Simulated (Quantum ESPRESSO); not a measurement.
# Bands by layer and vacuum level of the (001) face of hcp Y (6-atom slab), part 2 of 5

How far below the vacuum do the levels of the (001) face of hcp Y (6-atom slab) lie, and where along the normal do they sit?

Quantum ESPRESSO 7.5; DFT, PBEsol, plane waves, ultrasoft GBRV pseudopotentials, scalar-relativistic.

So far. Step 2 (The crystal that the slab is cut from): The run ends at a pressure of -2.06 GPa.

## Step 3: Relaxation

System of this step: Y. The cell holds 6 atoms: 6 Y. Its edges and angles: a = 3.647 Å, b = 3.647 Å, c = 30.326 Å, α = 90.0°, β = 90.0°, γ = 120.0°. It derives from Y. How the cell was made: stoichiometric; both faces alike. Regions: L1, 1 atom (1 Y); L2, 1 atom (1 Y); L3, 1 atom (1 Y); rest, 3 atoms (3 Y). Vacuum lies along c.

The cut or typed positions aren't at rest, and spectra shift with geometry, so the relaxation comes first. 2 atoms are held to stand for the bulk.

relax.in reads:

```
&control
  calculation = 'relax'
  prefix = 'pes'
  outdir = './tmp'
  pseudo_dir = './pp'
  tprnfor = .true.
  nstep = 45
  forc_conv_thr = 0.00117
/
&system
  ibrav = 0
  nat = 6
  ntyp = 1
  ecutwfc = 40.0
  ecutrho = 200.0
  occupations = 'smearing'
  nbnd = 41
  smearing = 'fd'
  degauss = 0.00367
/
&electrons
  conv_thr = 3.6e-08
  mixing_beta = 0.3
  electron_maxstep = 120
  mixing_mode = 'local-TF'
/
&ions
/
ATOMIC_SPECIES
Y 88.9058 y_pbesol_v1.4.uspp.F.UPF
CELL_PARAMETERS angstrom
 3.647400000 0.000000000 0.000000000
 -1.823700000 3.158741058 0.000000000
 0.000000000 0.000000000 30.326500000
ATOMIC_POSITIONS crystal
Y 0.333333333 0.666666667 0.736204310
Y 0.666666667 0.333333333 0.641722586
Y 0.333333333 0.666666667 0.547240862 0 0 0
Y 0.666666667 0.333333333 0.452759138 0 0 0
Y 0.333333333 0.666666667 0.358277414
Y 0.666666667 0.333333333 0.263795690
K_POINTS automatic
12 12 1 0 0 0
```

Launch:

```console
OMP_NUM_THREADS=1 mpirun -n 4 pw.x -nk 4 -in relax.in > relax.out
```

The program printed:

```text
[banner, memory and clock lines left out]
Program PWSCF v.7.5 starts

          URL

     Message from routine setup:
     using ibrav=0 with symmetry is DISCOURAGED, use correct ibrav instead

     G-vector sticks info

     bravais-lattice index     =            0
     lattice parameter (alat)  =       6.8926  a.u.
     unit-cell volume          =    2357.8508 (a.u.)^3
     number of atoms/cell      =            6
     number of atomic types    =            1
     number of electrons       =        66.00
     number of Kohn-Sham states=           41
     kinetic-energy cutoff     =      40.0000  Ry
     charge density cutoff     =     200.0000  Ry
     scf convergence threshold =      3.6E-08
     mixing beta               =       0.3000
     number of iterations used =            8  local-TF  mixing
     energy convergence thresh.=      1.0E-04
     force convergence thresh. =      1.2E-03
     Exchange-correlation= SLA  PW   PSX  PSC
                           (   1   4  10   8   0   0   0)
     nstep                     =           45

     celldm(1)=   6.892587  celldm(2)=   0.000000  celldm(3)=   0.000000
     celldm(4)=   0.000000  celldm(5)=   0.000000  celldm(6)=   0.000000

     crystal axes: (cart. coord. in units of alat)
               a(1) = (   1.000000   0.000000   0.000000 )
               a(2) = (  -0.500000   0.866025   0.000000 )
               a(3) = (   0.000000   0.000000   8.314553 )

     reciprocal axes: (cart. coord. in units 2 pi/alat)
               b(1) = (  1.000000  0.577350 -0.000000 )
               b(2) = (  0.000000  1.154701  0.000000 )
               b(3) = (  0.000000 -0.000000  0.120271 )

     PseudoPot. # 1 for Y  read from file:
     ./pp/y_pbesol_v1.4.uspp.F.UPF
     Pseudo is Ultrasoft + core correction, Zval = 11.0
     Generated by new atomic code, or converted to UPF format
     Using radial grid of  885 points,  6 beta functions with:
                l(1) =   0
                l(2) =   0
                l(3) =   1
                l(4) =   1
                l(5) =   2
                l(6) =   2
     Q(r) pseudized with  8 coefficients,  rinner =    1.200   1.200   1.200
                                                       1.200   1.200

     atomic species   valence    mass     pseudopotential
     Y                11.00    88.90580     Y ( 1.00)

     12 Sym. Ops., with inversion, found

   Cartesian axes

     site n.     atom                  positions (alat units)
         1        Y      tau(   1) = (  -0.0000000   0.5773503   6.1212096  )
         2        Y      tau(   2) = (   0.5000000   0.2886751   5.3356363  )
         3        Y      tau(   3) = (  -0.0000000   0.5773503   4.5500631  )
         4        Y      tau(   4) = (   0.5000000   0.2886751   3.7644898  )
         5        Y      tau(   5) = (  -0.0000000   0.5773503   2.9789165  )
         6        Y      tau(   6) = (   0.5000000   0.2886751   2.1933432  )

     number of k points=    19  Fermi-Dirac smearing, width (Ry)=  0.0037
                       cart. coord. in units 2pi/alat
        k(    1) = (   0.0000000   0.0000000   0.0000000), wk =   0.0138889
        k(    2) = (   0.0000000   0.0962250   0.0000000), wk =   0.0833333
        k(    3) = (   0.0000000   0.1924501   0.0000000), wk =   0.0833333
        k(    4) = (   0.0000000   0.2886751   0.0000000), wk =   0.0833333
        k(    5) = (   0.0000000   0.3849002   0.0000000), wk =   0.0833333
        k(    6) = (   0.0000000   0.4811252   0.0000000), wk =   0.0833333
        k(    7) = (   0.0000000  -0.5773503   0.0000000), wk =   0.0416667
        k(    8) = (   0.0833333   0.1443376   0.0000000), wk =   0.0833333
        k(    9) = (   0.0833333   0.2405626   0.0000000), wk =   0.1666667
        k(   10) = (   0.0833333   0.3367877   0.0000000), wk =   0.1666667
        k(   11) = (   0.0833333   0.4330127   0.0000000), wk =   0.1666667
        k(   12) = (   0.0833333   0.5292377   0.0000000), wk =   0.1666667
        k(   13) = (   0.1666667   0.2886751   0.0000000), wk =   0.0833333
        k(   14) = (   0.1666667   0.3849002   0.0000000), wk =   0.1666667
        k(   15) = (   0.1666667   0.4811252   0.0000000), wk =   0.1666667
        k(   16) = (   0.1666667   0.5773503   0.0000000), wk =   0.0833333
        k(   17) = (   0.2500000   0.4330127   0.0000000), wk =   0.0833333
        k(   18) = (   0.2500000   0.5292377   0.0000000), wk =   0.1666667
        k(   19) = (   0.3333333   0.5773503   0.0000000), wk =   0.0277778

     Dense  grid:   112697 G-vectors     FFT dimensions: (  32,  32, 270)

     Smooth grid:    80439 G-vectors     FFT dimensions: (  27,  27, 240)

     Initial potential from superposition of free atoms

     starting charge      65.9753, renormalised to      66.0000

     negative rho (up, down):  3.550E-04 0.000E+00
     Starting wfcs are   78 randomized atomic wfcs

     per-process dynamical memory:   107.2 Mb

     Self-consistent Calculation

     iteration #  1     ecut=    40.00 Ry     beta= 0.30
     Davidson diagonalization with overlap
     ethr =  1.00E-02,  avg # of iterations =  2.0

     negative rho (up, down):  1.505E-06 0.000E+00

     total energy              =    -555.88901686 Ry
     estimated scf accuracy    <       3.83668516 Ry

     iteration #  2     ecut=    40.00 Ry     beta= 0.30
     Davidson diagonalization with overlap
     ethr =  5.81E-03,  avg # of iterations =  1.0

     total energy              =    -555.78406811 Ry
     estimated scf accuracy    <       1.84447365 Ry

     iteration #  3     ecut=    40.00 Ry     beta= 0.30
     Davidson diagonalization with overlap
     ethr =  2.79E-03,  avg # of iterations =  1.0

     total energy              =    -555.80175794 Ry
     estimated scf accuracy    <       0.17270653 Ry

     iteration #  4     ecut=    40.00 Ry     beta= 0.30
     Davidson diagonalization with overlap
     ethr =  2.62E-04,  avg # of iterations =  7.4

     total energy              =    -555.78764186 Ry
     estimated scf accuracy    <       0.39769461 Ry

     iteration #  5     ecut=    40.00 Ry     beta= 0.30
     Davidson diagonalization with overlap
     ethr =  2.62E-04,  avg # of iterations =  2.9

     total energy              =    -555.85955446 Ry
     estimated scf accuracy    <       1.63014375 Ry

     iteration #  6     ecut=    40.00 Ry     beta= 0.30
     Davidson diagonalization with overlap
     ethr =  2.62E-04,  avg # of iterations =  1.0

     total energy              =    -555.83468667 Ry
     estimated scf accuracy    <       1.49791700 Ry

     iteration #  7     ecut=    40.00 Ry     beta= 0.30
[...]
new trust radius        =       0.0686093802 bohr
     new conv_thr            =       0.0000000019 Ry

ATOMIC_POSITIONS (crystal)
Y                0.3333333330        0.6666666670        0.7328707260
Y                0.6666666670        0.3333333330        0.6429917570
Y                0.3333333330        0.6666666670        0.5472408620    0   0   0
Y                0.6666666670        0.3333333330        0.4527591380    0   0   0
Y                0.3333333330        0.6666666670        0.3570082430
Y                0.6666666670        0.3333333330        0.2671292740

     XML data file
     NEW-OLD atomic charge density approx. for the potential

[...]
per-process dynamical memory:   118.0 Mb

     Self-consistent Calculation

[...]
total energy             
[... cut ...]
.5264   4.5504   5.1283   5.1844   5.3142
[...]
the Fermi energy is     3.9855 ev

!    total energy              =    -555.82003599 Ry
[...]
smearing contrib. (-TS)   =      -0.00889337 Ry
     internal energy E=F+TS    =    -555.81114262 Ry

     The total energy is F=E-TS. E is the sum of the following terms:
     one-electron contribution =   -2628.74789405 Ry
     hartree contribution      =    1317.09983810 Ry
     xc contribution           =    -162.79143969 Ry
     ewald contribution        =     918.62835302 Ry

     convergence has been achieved in  11 iterations

[...]
Forces acting on atoms (cartesian axes, Ry/au):

[...]
atom    4 type  1   force =    -0.00000000    0.00000000   -0.00028732
     atom    5 type  1   force =     0.00000000    0.00000000    0.00602196
     atom    6 type  1   force =     0.00000000    0.00000000    0.00129631

     Total force =     0.008711     Total SCF correction =     0.000027
     Energy error            =      1.1E-04 Ry
     Gradient error          =      6.0E-03 Ry/Bohr

     number of scf cycles    =   9
     number of bfgs steps    =   8

     energy             old  =    -555.8199224044 Ry
     energy             new  =    -555.8200359921 Ry

     CASE: energy            _new < energy            _old

     new trust radius        =       0.0209377856 bohr
     new conv_thr            =       0.0000000004 Ry

ATOMIC_POSITIONS (crystal)
Y                0.3333333330        0.6666666670        0.7320403842
Y                0.6666666670        0.3333333330        0.6426269179
Y                0.3333333330        0.6666666670        0.5472408620    0   0   0
Y                0.6666666670        0.3333333330        0.4527591380    0   0   0
Y                0.3333333330        0.6666666670        0.3573730821
Y                0.6666666670        0.3333333330        0.2679596158

     XML data file
     NEW-OLD atomic charge density approx. for the potential

[...]
per-process dynamical memory:   118.0 Mb

     Self-consistent Calculation

[...]
total energy              =    -555.82023304 Ry
[...]
iteration #  6     ecut=    40.00 Ry     beta= 0.30
     Davidson diagonalization with overlap
     ethr =  1.89E-09,  avg # of iterations =  2.4

[...]
total energy              =    -555.82023305 Ry
     estimated scf accuracy    <       0.00000031 Ry

     iteration #  7     ecut=    40.00 Ry     beta= 0.30
     Davidson diagonalization with overlap
     ethr =  4.71E-10,  avg # of iterations =  4.5

     negative rho (up, down):  2.246E-04 0.000E+00

     total energy              =    -555.82023310 Ry
     estimated scf accuracy    <       0.00000016 Ry

     iteration #  8     ecut=    40.00 Ry     beta= 0.30
     Davidson diagonalization with overlap
     ethr =  2.41E-10,  avg # of iterations =  1.8

     negative rho (up, down):  2.264E-04 0.000E+00

     total energy              =    -555.82023310 Ry
     estimated scf accuracy    <       0.00000002 Ry

     iteration #  9     ecut=    40.00 Ry     beta= 0.30
     Davidson diagonalization with overlap
     ethr =  2.67E-11,  avg # of iterations =  5.0

     negative rho (up, down):  2.250E-04 0.000E+00

     total energy              =    -555.82023311 Ry
     estimated scf accuracy    <          5.7E-09 Ry

     iteration # 10     ecut=    40.00 Ry     beta= 0.30
     Davidson diagonalization with overlap
     ethr =  8.64E-12,  avg # of iterations =  2.5

     negative rho (up, down):  2.253E-04 0.000E+00

     total energy              =    -555.82023311 Ry
     estimated scf accuracy    <          2.0E-09 Ry

     iteration # 11     ecut=    40.00 Ry     beta= 0.30
     Davidson diagonalization with overlap
     ethr =  2.98E-12,  avg # of iterations =  4.5

     negative rho (up, down):  2.251E-04 0.000E+00

     total energy              =    -555.82023311 Ry
     estimated scf accuracy    <          7.3E-10 Ry

     iteration # 12     ecut=    40.00 Ry     beta= 0.30
     Davidson diagonalization with overlap
     ethr =  1.11E-12,  avg # of iterations =  3.1

     negative rho (up, down):  2.236E-04 0.000E+00

     total energy              =    -555.82023311 Ry
     estimated scf accuracy    <          6.9E-10 Ry

     iteration # 13     ecut=    40.00 Ry     beta= 0.30
     Davidson diagonalization with overlap
     ethr =  1.04E-12,  avg # of iterations =  2.9

     negative rho (up, down):  2.229E-04 0.000E+00

     End of self-consistent calculation

[...]
k = 0.0000-0.5774 0.0000 ( 10110 PWs)   bands (ev):

[...]
k = 0.0833 0.5292 0.0000 ( 10093 PWs)   bands (ev):

[...]
5.3960

          k = 0.1667 0.2887 0.0000 ( 10079 PWs)   bands (ev):

[...]
5.5195

          k = 0.1667 0.3849 0.0000 ( 10101 PWs)   bands (ev):

[...]
5.3940

          k = 0.1667 0.4811 0.0000 ( 10097 PWs)   bands (ev):

[...]
5.2055

          k = 0.1667 0.5774 0.0000 ( 10089 PWs)   bands (ev):

[...]
5.0898

          k = 0.2500 0.4330 0.0000 ( 10099 PWs)   bands (ev):

[...]
5.0840

          k = 0.2500 0.5292 0.0000 ( 10098 PWs)   bands (ev):

[...]
-18.5964 -18.5720 -18.4614 -18.4496 -18.3807 -18.3736 -18.3627 -18.3528
     2.9277   2.9866   3.1159   3.2083   3.2714   3.4775   3.5252   3.6752
     3.7685   3.9318   4.1074   4.2693   4.4145   4.5109   4.5500   4.8521
     4.9135

          k = 0.3333 0.5774 0.0000 ( 10059 PWs)   bands (ev):

   -38.9328 -38.9328 -38.5696 -38.5696 -38.3502 -38.3502 -19.0474 -19.0474
   -19.0302 -19.0302 -19.0171 -19.0171 -18.7599 -18.7599 -18.7422 -18.6502
   -18.5817 -18.5817 -18.4515 -18.4479 -18.4031 -18.4031 -18.3581 -18.3581
     3.3099   3.3317   3.3317   3.3720   3.4935   3.4935   3.5054   3.5749
     3.6162   3.9157   3.9157   4.3802   4.3802   4.5159   4.5167   4.7178
     4.7178

     the Fermi energy is     3.9839 ev

!    total energy              =    -555.82023312 Ry
     estimated scf accuracy    <          3.5E-11 Ry
     smearing contrib. (-TS)   =      -0.00887386 Ry
     internal energy E=F+TS    =    -555.81135926 Ry

     The total energy is F=E-TS. E is the sum of the following terms:
     one-electron contribution =   -2637.95617312 Ry
     hartree contribution      =    1321.71007515 Ry
     xc contribution           =    -162.79685215 Ry
     ewald contribution        =     923.23159086 Ry

     convergence has been achieved in  13 iterations

     negative rho (up, down):  2.229E-04 0.000E+00

     Forces acting on atoms (cartesian axes, Ry/au):

     atom    1 type  1   force =     0.00000000   -0.00000000   -0.00086966
     atom    2 type  1   force =     0.00000000    0.00000000   -0.00605896
     atom    3 type  1   force =     0.00000000    0.00000000   -0.00005212
     atom    4 type  1   force =     0.00000000    0.00000000    0.00005212
     atom    5 type  1   force =    -0.00000000   -0.00000000    0.00605896
     at
```

The job ended after 6 min (4 MPI ranks of AMD EPYC 9R45, shared host; 24 min of CPU time).

The steps of the relaxation:

```tsv
step	energy less that of the first step (eV)	largest force (eV/Å)
1	0.0000	0.3168
2	-0.0051	0.2977
3	-0.0103	0.2842
4	-0.0172	0.2573
5	-0.0258	0.2176
6	-0.0350	0.1553
7	-0.0410	0.1389
8	-0.0420	0.1496
9	-0.0435	0.1548
10	-0.0462	0.1558
11	-0.0504	0.1491
12	-0.0563	0.1282
13	-0.0630	0.0950
14	-0.0659	0.1681
15	-0.0660	0.1602
```

The atoms that moved most (Å):

```tsv
atom	dx	dy	dz	length
Y1	0.000	0.000	-0.242	0.242
Y6	0.000	0.000	0.242	0.242
Y5	0.000	0.000	0.078	0.078
Y2	0.000	0.000	-0.078	0.078
```

Numbers from this step:

- free energy: -7562.3393 eV
- Fermi energy: 3.964 eV

The relaxation ends 11 meV an atom lower, with a reported largest force of 0.16 eV/Å.

[end of part 2 of 5]

[Logs are printed without paths, hosts, clocks, repeated set-up lines and the standing remarks that a program may print on its own settings, such as how far it seeks lower states.]

[Hosts, paths, dates, database ids (printed as entryN), source tags and the programs' standing remarks are cut or masked in the printed files.]

[Maps of the electrostatic potential energy from the unnamed code leave out the sawtooth potential of an applied field or a dipole correction, so their vacuum need not be flat; work functions include it.]
